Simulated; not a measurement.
**Magnetic state of SrIrO3 from several starts**

Aim: find out whether SrIrO3 carries moments, and which collinear order costs least.

Program: an electronic-structure code. Level of theory: PBEsol with U = 2 eV on Ir d; plane-wave spin-polarised DFT, collinear, default PAW files, self-consistent single point. Results are calculated unless marked as measured.

## Step 1: The starting structure

The structure is orthorhombic, space group Pnma (No. 62). Conventional cell: a = 5.689 Å, b = 7.944 Å, c = 5.642 Å, α = 90.00°, β = 90.00°, γ = 90.00°. Nearest to Sr lie 8 O at 2.43 to 2.83 Å. Ir has 6 O at 2.04 to 2.06 Å nearest. O has 2 Ir at 2.04 Å and 2 Sr at 2.43 to 2.57 Å nearest. O has 2 Ir at 2.06 Å and 3 Sr at 2.46 to 2.83 Å nearest. Farther neighbours and most contacts between anions are not listed.

## Step 2: Order 1, typed as ferro ++++

The density is converged from the given moments; the state reached depends on that start.

All moments start parallel, the simplest order.

The input, input.yaml:

```yaml
crystal:
  lattice:
    - [5.688867, 0.0, 0.0]
    - [0.0, 7.943546, 0.0]
    - [0.0, 0.0, 5.641677]
  atoms:
    - { symbol: Sr, position: [0.041654, 0.25, 0.989901] }
    - { symbol: Sr, position: [0.541654, 0.25, 0.510099] }
    - { symbol: Sr, position: [0.958346, 0.75, 0.010099] }
    - { symbol: Sr, position: [0.458346, 0.75, 0.489901] }
    - { symbol: Ir, position: [0.0, 0.0, 0.5], spin: 1.0 }
    - { symbol: Ir, position: [0.5, 0.5, 0.0], spin: 1.0 }
    - { symbol: Ir, position: [0.0, 0.5, 0.5], spin: 1.0 }
    - { symbol: Ir, position: [0.5, 0.0, 0.0], spin: 1.0 }
    - { symbol: O, position: [0.984392, 0.25, 0.417272] }
    - { symbol: O, position: [0.484392, 0.25, 0.082728] }
    - { symbol: O, position: [0.015608, 0.75, 0.582728] }
    - { symbol: O, position: [0.515608, 0.75, 0.917272] }
    - { symbol: O, position: [0.787726, 0.04453, 0.788291] }
    - { symbol: O, position: [0.287726, 0.45547, 0.711709] }
    - { symbol: O, position: [0.212274, 0.54453, 0.211709] }
    - { symbol: O, position: [0.712274, 0.95547, 0.288291] }
    - { symbol: O, position: [0.212274, 0.95547, 0.211709] }
    - { symbol: O, position: [0.712274, 0.54453, 0.288291] }
    - { symbol: O, position: [0.787726, 0.45547, 0.788291] }
    - { symbol: O, position: [0.287726, 0.04453, 0.711709] }
magnetization:
  spin_polarized: true
kpoints:
  mp_grid: { grid: [6, 4, 6] }
hamiltonian:
  xc: pbesol
  hubbard:
    sites: [{ species: Ir, l: d, u_eff: 2.0 }]
    projectors: ortho-atomic
scf:
  occupations: { method: fermi_dirac, width: 0.05 }
checkpoint:
  write: ground.run
  compress: false
  write_wavefunctions: false
  write_every: 100000
```

The run is started by

```
$ dft run input.yaml --threads 16 --pin off --max-ram 30720MiB --backend cpu --events-out ev --progress --plain --runs-dir out
```

Planned after this: order 2, typed as antiferro +−−+; order 3, typed as antiferro +−+−; order 4, typed as antiferro ++−−; start 5: ferri +++−; ranking; check by the couplings. Settings of the main run: cutoff 420 eV, 6×4×6 k-mesh, Fermi-Dirac occupations, smearing width 0.05 eV, start orbitals atoms, PAW set soft 2.

In doubt: warnings of the run leave room for a lower electronic state (in some of the runs), so energies may not be the lowest and differences between runs may mislead.

Before running: what should come out for the largest site moment in that state?

Of the runs that finished, the ferromagnetic state from the start «ferro ++++» lies lowest, with moments up to 0.402 μB, 12 meV a magnetic atom below the next, an antiferromagnetic state. 2 of 5 starts lost or turned typed moments, so their energies belong to the state reached, not the one typed. Some runs did not keep the orbital occupations they were started from; how far that moves their energies was not tested.

* lowest state found: ferromagnetic (started as ferro ++++)
* largest site moment in that state: 0.402 μB
* net moment a cell in that state: 3.75 μB
* next state: antiferromagnetic, 12.4 meV a magnetic atom higher

The couplings rank the orders as the self-consistent runs do, but miss their sizes by more than the largest. These are free energies at a smearing of 0.05 eV; extrapolated to zero width the step to the next state is 14.8 meV a magnetic atom.

Wall times in the study that this comes from, which may hold more runs than are used here (PBEsol+U, spin-polarised, SrIrO3, 20 atoms, k-mesh 6×4×6, cutoff 420 eV), all on 16 threads of Arm Neoverse V1, shared host:

| run | runs | wall time |
| --- | --- | --- |
| SCF | 5 | 33 s to 7.3 min each |
| SCF, exchange couplings and bands, from a saved state | 1 | 21 min |

Each time is that of one step. Some steps read the files of earlier runs, which need not all be listed here.

[Logs and program files are shortened in this print: banners, set-up blocks, solver, clock and traceback lines can be left out without a mark of their own.]

[Logs are printed without paths, hosts, clocks, repeated set-up lines and the standing remarks that a program may print on its own settings, such as how far it seeks lower states.]

[Hosts, paths, dates, database ids (printed as entryN), source tags and the programs' standing remarks are cut or masked in the printed files.]

[Where a cell is said to come from a database of computed structures, the database is the Materials Project.]
